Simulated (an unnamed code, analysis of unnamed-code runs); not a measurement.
## Migration in BaLiF3 (Pm-3m): H turning about F, charge +1

Aim: the barrier of one jump in BaLiF3 (Pm-3m) at charge +1: H turning about F. The model is a cell of 135 host atoms with 1 H put in; H is the atom that moves.

Program: the unnamed code. Level of theory: plane-wave PAW DFT, PBEsol; nudged elastic band between two relaxed defect structures at fixed charge in a uniform background. Results are calculated unless marked as measured.

### Step 1. The structure

The cell holds 136 atoms: 27 Ba, 27 Li, 81 F and 1 H. Cell: a = 11.876 Å, b = 11.876 Å, c = 11.876 Å, α = 90.0°, β = 90.0°, γ = 90.0°. It derives from BaLiF3 (space group Pm-3m). Nearest the centre at fractional (0.609, 0.529, 0.529): H136 at 0.49 Å, F113 at 0.84 Å, Li67 at 1.38 Å, F74 at 2.11 Å, F85 at 2.11 Å, Ba131 at 2.41 Å, F70 at 2.68 Å, F69 at 2.68 Å. The cell carries charge +1.

The cell's shortest repeat is 11.9 Å.

### Step 2. Relaxation of the start point, charge +1

A barrier is counted from a minimum, so both ends are relaxed first. Small random displacements break the symmetry of the ideal sites, so that the defect can distort if it gains by it. The charge of +1 is set by the electron count, and a uniform background keeps the cell neutral.

File qp1_c135k1s.start/input.yaml:

```yaml
crystal:
  lattice:
    - [11.87583021, 0.0, 0.0]
    - [0.0, 11.87583021, 0.0]
    - [0.0, 0.0, 11.87583021]
  atoms:
    - { symbol: Ba, position: [0.0, 0.0, 0.0] }
    - { symbol: Li, position: [0.16666667, 0.16666667, 0.16666667] }
[... 20 atom lines left out ...]
    - { symbol: F, position: [0.0, 0.5, 0.5] }
[... 28 atom lines left out ...]
    - { symbol: Li, position: [0.5, 0.16666667, 0.5] }
[... 1 atom line left out ...]
    - { symbol: F, position: [0.5, 0.16666667, 0.33333333] }
[... 4 atom lines left out ...]
    - { symbol: F, position: [0.5, 0.16666667, 0.66666667] }
[... 2 atom lines left out ...]
    - { symbol: Li, position: [0.5, 0.5, 0.16666667] }
[... 2 atom lines left out ...]
    - { symbol: F, position: [0.5, 0.33333333, 0.16666667] }
    - { symbol: Ba, position: [0.33333333, 0.33333333, 0.33333333] }
    - { symbol: Li, position: [0.5, 0.5, 0.5] }
    - { symbol: F, position: [0.33333333, 0.5, 0.5] }
    - { symbol: F, position: [0.5, 0.5, 0.33333333] }
    - { symbol: F, position: [0.5, 0.33333333, 0.5] }
    - { symbol: Ba, position: [0.33333333, 0.33333333, 0.66666667] }
    - { symbol: Li, position: [0.5, 0.5, 0.83333333] }
    - { symbol: F, position: [0.33333333, 0.5, 0.83333333] }
    - { symbol: F, position: [0.5, 0.5, 0.66666667] }
    - { symbol: F, position: [0.5, 0.33333333, 0.83333333] }
[... 4 atom lines left out ...]
    - { symbol: F, position: [0.5, 0.66666667, 0.16666667] }
    - { symbol: Ba, position: [0.33333333, 0.66666667, 0.33333333] }
    - { symbol: Li, position: [0.5, 0.83333333, 0.5] }
    - { symbol: F, position: [0.33333333, 0.83333333, 0.5] }
    - { symbol: F, position: [0.5, 0.83333333, 0.33333333] }
    - { symbol: F, position: [0.5, 0.66666667, 0.5] }
    - { symbol: Ba, position: [0.33333333, 0.66666667, 0.66666667] }
[... 2 atom lines left out ...]
    - { symbol: F, position: [0.5, 0.83333333, 0.66666667] }
    - { symbol: F, position: [0.5, 0.66666667, 0.83333333] }
[... 7 atom lines left out ...]
    - { symbol: F, position: [0.66666667, 0.16666667, 0.5] }
[... 9 atom lines left out ...]
    - { symbol: F, position: [0.66666667, 0.5, 0.16666667] }
[... 2 atom lines left out ...]
    - { symbol: Ba, position: [0.66666667, 0.33333333, 0.33333333] }
    - { symbol: Li, position: [0.83333333, 0.5, 0.5] }
    - { symbol: F, position: [0.66666667, 0.5, 0.5] }
    - { symbol: F, position: [0.83333333, 0.5, 0.33333333] }
    - { symbol: F, position: [0.83333333, 0.33333333, 0.5] }
    - { symbol: Ba, position: [0.66666667, 0.33333333, 0.66666667] }
    - { symbol: Li, position: [0.83333333, 0.5, 0.83333333] }
    - { symbol: F, position: [0.66666667, 0.5, 0.83333333] }
    - { symbol: F, position: [0.83333333, 0.5, 0.66666667] }
[... 6 atom lines left out ...]
    - { symbol: Ba, position: [0.66666667, 0.66666667, 0.33333333] }
    - { symbol: Li, position: [0.83333333, 0.83333333, 0.5] }
    - { symbol: F, position: [0.66666667, 0.83333333, 0.5] }
    - { symbol: F, position: [0.83333333, 0.83333333, 0.33333333] }
    - { symbol: F, position: [0.83333333, 0.66666667, 0.5] }
    - { symbol: Ba, position: [0.66666667, 0.66666667, 0.66666667] }
[... 2 atom lines left out ...]
    - { symbol: F, position: [0.83333333, 0.83333333, 0.66666667] }
    - { symbol: F, position: [0.83333333, 0.66666667, 0.83333333] }
    - { symbol: H, position: [0.608754, 0.5, 0.557912] }
total_charge: 1
basis:
  ecutwfc: 420
  xc_grid: 2
hamiltonian:
  xc: pbesol
kpoints:
  mp_grid: { grid: [1, 1, 1], shift: [0.25, 0.25, 0.25] }
scf:
  occupations: { method: fixed }
  max_iter: 150
output:
  forces: true
relax:
  f_tol: 0.02
  max_steps: 70
  random_displacement: { amplitude: 0.03, seed: 1422 }
```

Run with:

```console
$ dft run input.yaml --threads 32 --pin off --max-ram 84787MiB --backend cuda --events-out ev --progress --plain --runs-dir out --max-vram 78GiB
```

Numbers of over 12 decimals in the logs are rounded to 6 here.

The program printed:

```text
[... repeated set-up lines and file paths are left out, and long positions are rounded to six places ...]
The last accepted step is kept in <dir> (removed where the run ends without a failure and the disk answers)
Engine: dft, aarch64-unknown-linux-gnu
Pseudopotentials: kind: paw
Pseudopotential: Ba, paw, valence charge 10, recommended cutoff 420 eV (normal), Ba.paw
Pseudopotential: Li, paw, valence charge 3, recommended cutoff 420 eV (normal), Li.paw
Pseudopotential: F, paw, valence charge 7, recommended cutoff 420 eV (normal), F.paw
Pseudopotential: H, paw, valence charge 1, recommended cutoff 420 eV (normal), H.paw
Functional definition: PBEsol
  exchange = pbesol_x
  correlation = pbesol_c
[...]
Crystal: 136 atoms, lattice volume = 1674.912 Å³
Basis set: ecut = 420 eV, 32675 PW (Γ), exchange–correlation on 160×160×160 points (8 copies of the dense FFT grid, shifted against one another)
Bands: 595, of which v1, the nominal top of the filled ones, is band 459 counted from 1 (458 counted from 0)
Symmetry: 1 space group operations
k-points: 1
Non-local potential: Ba, projectors of the file, l = 0: 3, l = 1: 2, l = 2: 2, l = 3: 2
Non-local potential: Li, projectors of the file, l = 0: 3, l = 1: 2, l = 2: 1
Non-local potential: F, projectors of the file, l = 0: 2, l = 1: 2, l = 2: 1
Non-local potential: H, projectors of the file, l = 0: 2, l = 1: 1
PAW form: soft (Blöchl's): semilocal exchange-correlation on the pseudo side does not see the compensation charge
PAW frozen core: Ba, regenerated for the run's functional, and the local potential with it (the file was generated under x = pbe(κ = 0.804, μ = 0.219515), c = pbe(β = 0.066725))
PAW frozen core: F, regenerated for the run's functional, and the local potential with it (the file was generated under x = pbe(κ = 0.804, μ = 0.219515), c = pbe(β = 0.066725))
PAW one-centre angular grid: Ba, 194 points (default); XC on 64 Gauss nodes
PAW one-centre angular grid: Li, 110 points (default); XC on 64 Gauss nodes
PAW one-centre angular grid: F, 110 points (default); XC on 64 Gauss nodes
PAW one-centre angular grid: H, 110 points (default); XC on 64 Gauss nodes
Initial density: superposition of atomic densities (neutral atoms scaled as one to the charged cell's electrons: chi_scale 0, normalization atom), corrected by the library's trained network
Initial wavefunctions: pseudopotential atomic-orbital guess
[...]
Functional: x = pbesol(κ = 0.804, μ = 0.123457), c = pbesol(β = 0.046)
SCF iter   1: F=—  HF=-228877.828839 eV  |F-HF|=—  |Δ(HF+E_count)|=         —  Δρ=1.21e-2  dr2=1.65e0  ethr=1.77e-3  ⟨swp⟩=6.0  Hψ=1724  notcnv=0  defer=134
preconditioner: auto → Resta (q_TF=auto, 2.468 Å⁻¹)  ε∞=3.4  [insulator: Δε(μ)=5.706 eV  Ē_g=17.243 eV  n_scr=436 (ndim 8)  ℏωp=26.7 eV  f_vac=0.000  ε∞_Penn≈3.4]
SCF iter   2: F=—  HF=-228877.361055 eV  |F-HF|=—  |Δ(HF+E_count)|=   4.68e-1  Δρ=2.47e-3  dr2=7.39e-2  ethr=1.80e-4  ⟨swp⟩=4.0  Hψ=1049  notcnv=0  defer=134
[...]
SCF iter   7: F=-228877.341844 eV  HF=-228877.341847 eV  |F-HF|=3.18e-6  |Δ(HF+E_count)|=   4.42e-6  Δρ=1.99e-5  dr2=3.90e-6  ethr=1.09e-9  ⟨swp⟩=4.0  Hψ=1712  notcnv=0
SCF 1 converged in 7 iterations: F = -228877.341844 eV  dr2 = 3.90e-6
  greatest PAW one-centre occupation: 1.000 electrons in one spin orbital (limit 2), on the Li atom at site 131 (counted from 0), in its partial waves of l = 0
relax step   1: F+E_penalty+E_count = -228877.34184422 eV  Δ(F+E_penalty+E_count) = +0.000e0 eV  max|allowed force component| = 3.035e0 eV/Å  Δτ_max = 0.0000 Å  (7 SCF iters, dr2 threshold 1.00e-5 eV, accepted)
[...]
iter 1 solved again at ethr=1.50e-4 eV; its pass at ethr=3.10e-3 eV (dr2=1.37e0 eV) is discarded
SCF iter   1: F=—  HF=-228879.288740 eV  |F-HF|=—  |Δ(HF+E_count)|=         —  Δρ=6.44e-3  dr2=1.39e0  ethr=1.50e-4  ⟨swp⟩=2.0  Hψ=2028  notcnv=0  defer=134
SCF iter   2: F=—  HF=-228878.917502 eV  |F-HF|=—  |Δ(HF+E_count)|=   3.71e-1  Δρ=3.04e-3  dr2=3.05e-1  ethr=1.50e-4  ⟨swp⟩=3.0  Hψ=793  notcnv=0  defer=134
[...]
SCF 2 converged in 6 iterations: F = -228878.815639 eV  dr2 = 2.33e-5
[...]
SCF 3 converged in 5 iterations: F = -228879.404268 eV  dr2 = 7.22e-5
[...]
SCF 4 converged in 6 iterations: F = -228879.685372 eV  dr2 = 1.21e-5
[...]
SCF 5 converged in 6 iterations: F = -228879.801829 eV  dr2 = 1.91e-5
[...]
SCF 6 converged in 6 iterations: F = -228879.817137 eV  dr2 = 1.70e-6
[...]
SCF 7 converged in 7 iterations: F = -228879.817747 eV  dr2 = 1.18e-8
[...]
SCF 8 converged in 4 iterations: F = -228879.817941 eV  dr2 = 3.93e-7
[...]
SCF 9 converged in 5 iterations: F = -228879.818049 eV  dr2 = 2.79e-8
[...]
SCF converged after 5 iterations
[...]
- { symbol: F, position: [0.499763, 0.666840, 0.165465] }
    - { symbol: Ba, position: [0.329744, 0.669317, 0.329184] }
    - { symbol: Li, position: [0.499570, 0.832394, 0.499010] }
    - { symbol: F, position: [0.333353, 0.833200, 0.499333] }
    - { symbol: F, position: [0.499892, 0.833199, 0.332793] }
    - { symbol: F, position: [0.497785, 0.662639, 0.497228] }
    - { symbol: Ba, position: [0.331070, 0.670362, 0.665200] }
    - { symbol: Li, position: [0.499298, 0.833852, 0.833716] }
    - { symbol: F, position: [0.334058, 0.832283, 0.832208] }
    - { symbol: F, position: [0.501259, 0.832912, 0.666041] }
    - { symbol: F, position: [0.502616, 0.665159, 0.829032] }
    - { symbol: Ba, position: [0.667106, -0.000266, 0.000726] }
    - { symbol: Li, position: [0.834176, 0.165933, 0.166533] }
    - { symbol: F, position: [0.666630, 0.166856, 0.166986] }
    - { symbol: F, position: [0.834022, 0.166793, 0.000916] }
    - { symbol: F, position: [0.833133, -0.000268, 0.167321] }
    - { symbol: Ba, position: [0.666446, -0.000270, 0.333094] }
    - { symbol: Li, position: [0.834275, 0.165613, 0.498737] }
    - { symbol: F, position: [0.666603, 0.166543, 0.500706] }
    - { symbol: F, position: [0.832766, 0.167183, 0.333498] }
    - { symbol: F, position: [0.833052, -0.000268, 0.499155] }
    - { symbol: Ba, position: [0.666289, -0.000267, 0.665730] }
    - { symbol: Li, position: [0.837291, 0.163373, 0.836733] }
    - { symbol: F, position: [0.668062, 0.163756, 0.834417] }
    - { symbol: F, position: [0.834980, 0.163752, 0.667503] }
    - { symbol: F, position: [0.835643, -0.000265, 0.835086] }
    - { symbol: Ba, position: [0.667624, 0.333229, 0.001650] }
    - { symbol: Li, position: [0.832038, 0.499731, 0.167306] }
    - { symbol: F, position: [0.666062, 0.499733, 0.164135] }
    - { symbol: F, position: [0.834198, 0.499735, 4.9004751551523455e-5] }
    - { symbol: F, position: [0.832852, 0.333510, 0.167817] }
    - { symbol: Ba, position: [0.665748, 0.329097, 0.330515] }
    - { symbol: Li, position: [0.838950, 0.499731, 0.503449] }
    - { symbol: F, position: [0.654749, 0.499744, 0.518301] }
    - { symbol: F, position: [0.823362, 0.499728, 0.338263] }
    - { symbol: F, position: [0.829594, 0.334301, 0.502049] }
    - { symbol: Ba, position: [0.675646, 0.318436, 0.675083] }
    - { symbol: Li, position: [0.834006, 0.499729, 0.833450] }
    - { symbol: F, position: [0.667866, 0.499724, 0.833436] }
    - { symbol: F, position: [0.833964, 0.499722, 0.667306] }
    - { symbol: F, position: [0.834502, 0.331373, 0.833945] }
    - { symbol: Ba, position: [0.667623, 0.666237, 0.001654] }
    - { symbol: Li, position: [0.834178, 0.833531, 0.166533] }
    - { symbol: F, position: [0.666631, 0.832607, 0.166990] }
    - { symbol: F, position: [0.834021, 0.832670, 0.000916] }
    - { symbol: F, position: [0.832855, 0.665953, 0.167819] }
    - { symbol: Ba, position: [0.665759, 0.670360, 0.330511] }
    - { symbol: Li, position: [0.834276, 0.833853, 0.498737] }
    - { symbol: F, position: [0.666601, 0.832910, 0.500700] }
    - { symbol: F, position: [0.832769, 0.832282, 0.333498] }
    - { symbol: F, position: [0.829601, 0.665162, 0.502058] }
    - { symbol: Ba, position: [0.675656, 0.681039, 0.675095] }
    - { symbol: Li, position: [0.837293, 0.836098, 0.836735] }
    - { symbol: F, position: [0.668066, 0.835718, 0.834418] }
    - { symbol: F, position: [0.834980, 0.835723, 0.667508] }
    - { symbol: F, position: [0.834498, 0.668091, 0.833938] }
    - { symbol: H, position: [0.587380, 0.499751, 0.586765] }
```

Run time: 9 s. Hardware: 1 × NVIDIA GB200 with 32 threads of Arm Neoverse V2, shared host; peak memory 1.4 GiB; 35 s of CPU time.

Step by step:

| step | energy less that of the first step (eV) | largest force component (eV/Å) |
| --- | --- | --- |
| 1 | 0.0000 | 3.0345 |
| 2 | -1.4738 | 1.9078 |
| 3 | -2.0624 | 1.2104 |
| 4 | -2.3435 | 0.4619 |
| 5 | -2.4600 | 0.1407 |
| 6 | -2.4753 | 0.0547 |
| 7 | -2.4759 | 0.0531 |
| 8 | -2.4761 | 0.0281 |
| 9 | -2.4762 | 0.0016 |

The atoms that moved most (Å, from the sites as typed, ahead of the random displacement, the mean shift of all atoms taken out):

| atom | dx | dy | dz | length |
| --- | --- | --- | --- | --- |
| H136 | -0.254 | 0.000 | 0.345 | 0.428 |
| Li67 | -0.259 | 0.000 | -0.263 | 0.369 |
| F74 | 0.225 | 0.000 | -0.146 | 0.268 |
| F113 | -0.141 | 0.000 | 0.220 | 0.261 |
| Ba131 | 0.107 | 0.174 | 0.102 | 0.228 |
| Ba116 | 0.107 | -0.174 | 0.102 | 0.228 |
| F73 | 0.065 | 0.000 | -0.123 | 0.139 |
| F114 | -0.118 | 0.000 | 0.061 | 0.133 |

Neighbours of H136 at the end:

| atom | distance (Å) |
| --- | --- |
| F113 | 1.141 |
| F74 | 1.141 |
| Li67 | 1.834 |
| F85 | 2.450 |
| F70 | 2.451 |
| Ba131 | 2.614 |
| Ba116 | 2.614 |
| F119 | 3.081 |
| F118 | 3.081 |

Among the atoms that came to bonding distance: F74–H136 1.14 Å (from 1.83).

Read from the output:

- free energy: -228879.8180 eV
- r.m.s. move of the farther half of the atoms: 0.01884 Å
- largest move from the ideal geometry of this structure, a common shift of the far atoms taken out: 0.4322 Å

The relaxation gained 2.476 eV and ended with a largest force component of 0.0016 eV/Å.

### Step 3. Relaxation of the end point, charge +1

The end point is relaxed in the same cell and settings, so that the two energies compare. Atoms more than 3.2 Å from the middle of the hop start where the first relaxation left them, the nearer ones on or close to their ideal places, with small random displacements.

File qp1_c135k1s.end/input.yaml:

```yaml
crystal:
  lattice:
    - [11.87583021, 0.0, 0.0]
    - [0.0, 11.87583021, 0.0]
    - [0.0, 0.0, 11.87583021]
  atoms:
    - { symbol: Ba, position: [0.00082467, 5.7e-06, 0.0009478] }
    - { symbol: Li, position: [0.16564251, 0.16604852, 0.16576665] }
[... 64 atom lines left out ...]
    - { symbol: Li, position: [0.5, 0.5, 0.5] }
[... 1 atom line left out ...]
    - { symbol: F, position: [0.5, 0.5, 0.33333333] }
    - { symbol: F, position: [0.5, 0.33333333, 0.5] }
[... 3 atom lines left out ...]
    - { symbol: F, position: [0.5, 0.5, 0.66666667] }
[... 10 atom lines left out ...]
    - { symbol: F, position: [0.5, 0.66666667, 0.5] }
[... 26 atom lines left out ...]
    - { symbol: Li, position: [0.83333333, 0.5, 0.5] }
    - { symbol: F, position: [0.66666667, 0.5, 0.5] }
[... 2 atom lines left out ...]
    - { symbol: Ba, position: [0.66666667, 0.33333333, 0.66666667] }
[... 2 atom lines left out ...]
    - { symbol: F, position: [0.83333333, 0.5, 0.66666667] }
[... 6 atom lines left out ...]
    - { symbol: Ba, position: [0.66666667, 0.66666667, 0.33333333] }
[... 4 atom lines left out ...]
    - { symbol: Ba, position: [0.66666667, 0.66666667, 0.66666667] }
[... 4 atom lines left out ...]
    - { symbol: H, position: [0.608754, 0.557912, 0.5] }
total_charge: 1
basis:
  ecutwfc: 420
  xc_grid: 2
hamiltonian:
  xc: pbesol
kpoints:
  mp_grid: { grid: [1, 1, 1], shift: [0.25, 0.25, 0.25] }
scf:
  occupations: { method: fixed }
  max_iter: 150
output:
  forces: true
relax:
  f_tol: 0.02
  max_steps: 70
  random_displacement: { amplitude: 0.01, seed: 1422 }
```

The program printed:

```text
[...]
Crystal: 136 atoms, lattice volume = 1674.912 Å³
Basis set: ecut = 420 eV, 32675 PW (Γ), exchange–correlation on 160×160×160 points (8 copies of the dense FFT grid, shifted against one another)
Bands: 595, of which v1, the nominal top of the filled ones, is band 459 counted from 1 (458 counted from 0)
Symmetry: 1 space group operations
k-points: 1
[...]
SCF iter   1: F=—  HF=-228878.260155 eV  |F-HF|=—  |Δ(HF+E_count)|=         —  Δρ=1.22e-2  dr2=1.70e0  ethr=1.77e-3  ⟨swp⟩=5.0  Hψ=1805  notcnv=0  defer=133
[...]
SCF iter   2: F=—  HF=-228877.769688 eV  |F-HF|=—  |Δ(HF+E_count)|=   4.90e-1  Δρ=2.56e-3  dr2=8.09e-2  ethr=1.85e-4  ⟨swp⟩=4.0  Hψ=1050  notcnv=0  defer=134
[...]
SCF iter   6: F=-228877.746902 eV  HF=-228877.746900 eV  |F-HF|=2.47e-6  |Δ(HF+E_count)|=   5.71e-5  Δρ=2.89e-5  dr2=9.80e-6  ethr=1.09e-9  ⟨swp⟩=3.0  Hψ=2205  notcnv=0
[...]
- { symbol: Li, position: [0.833978, 0.166594, 0.833642] }
[...]
- { symbol: Ba, position: [0.666214, 0.333241, -0.000178] }
    - { symbol: Li, position: [0.833993, 0.498851, 0.165657] }
[...]
- { symbol: Ba, position: [0.665550, 0.330559, 0.329137] }
    - { symbol: Li, position: [0.838704, 0.503449, 0.499774] }
[...]
- { symbol: Ba, position: [0.665621, 0.330532, 0.670502] }
    - { symbol: Li, position: [0.834041, 0.498858, 0.833954] }
[...]
- { symbol: Ba, position: [0.666052, 0.665826, -0.000189] }
    - { symbol: Li, position: [0.836975, 0.836773, 0.163460] }
[...]
- { symbol: Ba, position: [0.675231, 0.675099, 0.318522] }
    - { symbol: Li, position: [0.833626, 0.833502, 0.499764] }
[...]
- { symbol: F, position: [0.833477, 0.667317, 0.499804] }
    - { symbol: Ba, position: [0.675320, 0.675092, 0.681111] }
    - { symbol: Li, position: [0.837001, 0.836803, 0.836147] }
    - { symbol: F, position: [0.667779, 0.834469, 0.835639] }
    - { symbol: F, position: [0.834257, 0.834102, 0.668118] }
    - { symbol: F, position: [0.834687, 0.667601, 0.835698] }
    - { symbol: H, position: [0.587628, 0.586399, 0.499828] }
[key lines of the parts left out:]
SCF converged after 5 iterations
```

It took 8 s on 1 × NVIDIA GB200 with 32 threads; peak memory 1.4 GiB; 29 s of CPU time.

The steps of the relaxation:

| step | energy less that of the first step (eV) | largest force component (eV/Å) |
| --- | --- | --- |
| 1 | 0.0000 | 3.1712 |
| 2 | -1.2027 | 1.9092 |
| 3 | -1.7563 | 0.9870 |
| 4 | -1.7523 | 2.6641 |
| 5 | -1.9827 | 0.4280 |
| 6 | -2.0638 | 0.1062 |
| 7 | -2.0710 | 0.0074 |
| 8 | -2.0710 | 0.0074 |

Relaxation step 4 was tried and not accepted.

The atoms that moved most (Å, from the sites as typed, ahead of the random displacement):

| atom | dx | dy | dz | length |
| --- | --- | --- | --- | --- |
| H136 | -0.251 | 0.339 | -0.001 | 0.422 |
| Li67 | -0.262 | -0.262 | 0.000 | 0.371 |
| F85 | 0.228 | -0.149 | -0.001 | 0.272 |
| F113 | -0.140 | 0.214 | -0.002 | 0.256 |
| Ba126 | 0.102 | 0.101 | -0.175 | 0.226 |
| Ba131 | 0.103 | 0.101 | 0.172 | 0.225 |
| F83 | 0.067 | -0.123 | 0.003 | 0.141 |
| F73 | -0.063 | -0.006 | 0.120 | 0.136 |

Neighbours of H136 at the end:

| atom | distance (Å) |
| --- | --- |
| F113 | 1.139 |
| F85 | 1.143 |
| Li67 | 1.833 |
| F74 | 2.449 |
| F69 | 2.450 |
| Ba126 | 2.613 |
| Ba131 | 2.613 |
| F130 | 3.074 |
| F128 | 3.086 |

Among the atoms that came to bonding distance: F85–H136 1.14 Å (from 1.83).

This step gave:

* free energy: -228879.8179 eV
* r.m.s. move of the farther half of the atoms: 0.01853 Å
* largest move from the ideal geometry of this structure, a common shift of the far atoms taken out: 0.4241 Å

The relaxation gained 2.071 eV and ended with a largest force component of 0.0075 eV/Å. The end lies within 1 meV of the start.

(Part 1 of 3 ends here.)

[Logs are printed without paths, hosts, clocks, repeated set-up lines and the standing remarks that a program may print on its own settings, such as how far it seeks lower states.]

[Hosts, paths, dates, database ids (printed as entryN), source tags and the programs' standing remarks are cut or masked in the printed files.]
